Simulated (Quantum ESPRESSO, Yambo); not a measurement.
## What self-consistency adds to GW gaps

How far do iterated schemes move the gap beyond G0W0, and is the step the same for all crystals?

Gaps and energies not marked as measured are computed: Yambo 5.3.0, plane waves, norm-conserving files.

The database entry behind the starting cell differs from later determinations by our own check (about 0.6 % short of the room-temperature cell), so it need not match the best structure at ambient conditions.

## 1. Method

Loops that did not settle are left out of this table. Each loop was run until the gap settled to 0.01 to 0.02 eV. evGW0 updates the levels in G alone, evGW those in G and W, QSGW levels and orbitals. Where a scheme ran at other bands or cutoff, its change from its own G0W0 step is added to the G0W0 column.

One of the inputs, for PtS2 (1T monolayer):

```
HF_and_locXC
gw0
dyson
ppa
em1d
rim_cut
rim_w
RandQpts= 3000000
RandGvec= 100 RL
CUTGeo= "slab z"
RandGvecW= 9 RL
EXXRLvcs= 76 Ry
VXCRLvcs= 304 Ry
Chimod= "HARTREE"
% BndsRnXp
 1 | 92 |
%
NGsBlkXp= 8 Ry
% LongDrXp
 1 | 1 | 0 |
%
% GbndRnge
 1 | 92 |
%
DysSolver= "n"
ExtendOut
PPAPntXp= 27.21138 eV
% QPkrange
 1 | 7 | 6 | 20 |
%
```

## 2. The crystals

```csv
crystal,space group,atoms,Å³/atom,start,mesh,bands,screening cutoff (eV)
PtS2 (1T monolayer),P-3m1,3,a = 3.57 Å,PBE,6×6×1,92,108.8
"Diamond (Fd-3m, 2 atoms a cell)",Fd-3m,2,5.7,PBE,6×6×6,29,129.3
AgBr (Fm-3m),Fm-3m,2,23.6,PBE,4×4×4,125,197.3
BeTe (F-43m),F-43m,2,22.7,PBE,4×4×4,117,197.3
TlBr (Pm-3m),Pm-3m,2,31.5,PBE,4×4×4,111,149.7
KF (Carobbiite),Fm-3m,2,19.1,PBE,4×4×4,64,129.3
```

## 3. Gaps on the mesh

In eV.

```csv
crystal,start,G0W0,evGW0,evGW
PtS2 (1T monolayer),2.04,3.27,3.49,3.79
"Diamond (Fd-3m, 2 atoms a cell)",4.21,5.46,5.61,5.89
AgBr (Fm-3m),0.67,2.03,2.19,2.63
BeTe (F-43m),2.03,2.81,2.90,3.10
TlBr (Pm-3m),1.86,3.39,3.57,4.01
KF (Carobbiite),6.20,9.51,9.82,11.19
```

## 4. Differences

```csv
treatment,crystals,mean change from G0W0 (eV),least,most,mean change (% of the gap)
evGW0,6,+0.19,+0.09,+0.32,+5
evGW,6,+0.69,+0.29,+1.68,+17
```

## 5. What came out

- crystals: 6
- nearest to G0W0: evGW0, +0.19 eV on average
- farthest from G0W0: evGW, +0.69 eV on average

Against G0W0 the mean changes are +0.19 eV (evGW0) and +0.69 eV (evGW). Updating W usually weakens the screening, since the gap it sees is wider. Relative to its gap, AgBr (Fm-3m) responds most to evGW: +0.60 eV on 2.03 eV. For evGW the change grows with the gap (correlation 0.86). Vertex terms are left out. For PtS2: with d states at the gap, one-shot GW leans hard on its start. For AgBr, BeTe, PtS2 and TlBr: the many-body steps are scalar-relativistic: spin-orbit coupling is not in them. For PtS2: the runs have no spin polarisation. For a closed low-spin shell that is the natural state; where a d or f shell is open it is a constraint, and the gap is then not the crystal's own. For AgBr: a d shell, filled or nearly so, lies near the gap. One-shot GW converges very slowly in bands there, not always from below, and on a semilocal start the gap tends to come out low; starts rich in exact exchange can overshoot instead.

Measured cost of this study's runs, whether or not they are used above (PBE), on shared hosts:

| program | run | formula | atoms | k-mesh | cutoff | bands | screening cutoff | frequencies | hardware | runs | wall time |
| --- | --- | --- | --- | --- | --- | --- | --- | --- | --- | --- | --- |
| Quantum ESPRESSO's pw.x | SCF | KF; C | 2 | 6×6×6 to 10×10×10 | 72 Ry to 74 Ry | – | – | – | 8 MPI ranks of Arm Neoverse V1 | 2 | 1.6 to 2.5 s each |
| Quantum ESPRESSO's pw.x | bands at fixed density | KF; C | 2 | – | 72 Ry to 74 Ry | – | – | – | 8 MPI ranks of Arm Neoverse V1 | 2 | 1 to 2.6 s each |
| Quantum ESPRESSO's pw.x | states at fixed density | KF; C | 2 | 4×4×4 to 6×6×6 | 72 Ry to 74 Ry | 51 to 167 | – | – | 8 MPI ranks of Arm Neoverse V1 | 2 | 1.5 to 6.3 s each |
| Quantum ESPRESSO's pw.x | SCF | KF; BeTe; AgBr | 2 | 6×6×6 | 72 Ry to 88 Ry | – | – | – | 4 MPI ranks of Arm Neoverse V2 | 3 | 3 to 5.8 s each |
| Quantum ESPRESSO's pw.x | bands at fixed density | KF; BeTe; AgBr | 2 | – | 72 Ry to 88 Ry | – | – | – | 4 MPI ranks of Arm Neoverse V2 | 3 | 3.2 to 4.7 s each |
| Quantum ESPRESSO's pw.x | states at fixed density | KF; BeTe; AgBr | 2 | 4×4×4 | 72 Ry to 88 Ry | 64 to 125 | – | – | 4 MPI ranks of Arm Neoverse V2 | 3 | 2.8 to 8.1 s each |
| Quantum ESPRESSO's pw.x | SCF | TlBr | 2 | 6×6×6 | 76 Ry | – | – | – | 4 MPI ranks of Intel Xeon 6975P-C (Granite Rapids) | 1 | 6.8 s |
| Quantum ESPRESSO's pw.x | bands at fixed density | TlBr | 2 | – | 76 Ry | – | – | – | 4 MPI ranks of Intel Xeon 6975P-C (Granite Rapids) | 1 | 3.9 s |
| Quantum ESPRESSO's pw.x | states at fixed density | TlBr | 2 | 4×4×4 | 76 Ry | 111 | – | – | 4 MPI ranks of Intel Xeon 6975P-C (Granite Rapids) | 1 | 6.6 s |
| Quantum ESPRESSO's pw.x | SCF | C; PtS2 | 2 to 3 | 12×12×1 to 10×10×10 | 74 Ry to 76 Ry | – | – | – | 4 MPI ranks of Arm Neoverse V1 | 2 | 2.1 to 27 s each |
| Quantum ESPRESSO's pw.x | bands at fixed density | C; PtS2 | 2 to 3 | – | 74 Ry to 76 Ry | – | – | – | 4 MPI ranks of Arm Neoverse V1 | 2 | 1.2 to 14 s each |
| Quantum ESPRESSO's pw.x | states at fixed density | C; PtS2 | 2 to 3 | 6×6×1 to 6×6×6 | 74 Ry to 76 Ry | 29 to 92 | – | – | 4 MPI ranks of Arm Neoverse V1 | 2 | 1.2 to 26 s each |

Each time is that of one step. Some steps read the files of earlier runs, which need not all be listed here.

[Logs are printed without paths, hosts, clocks, repeated set-up lines and the standing remarks that a program may print on its own settings, such as how far it seeks lower states.]

[Left out beforehand: crystals with runaway screening, known faults of the files or negative or very small gaps, and measured values struck by readers.]

[Hosts, paths, dates, database ids (printed as entryN), source tags and the programs' standing remarks are cut or masked in the printed files.]

[This study's Quantum ESPRESSO runs used version 7.5.]
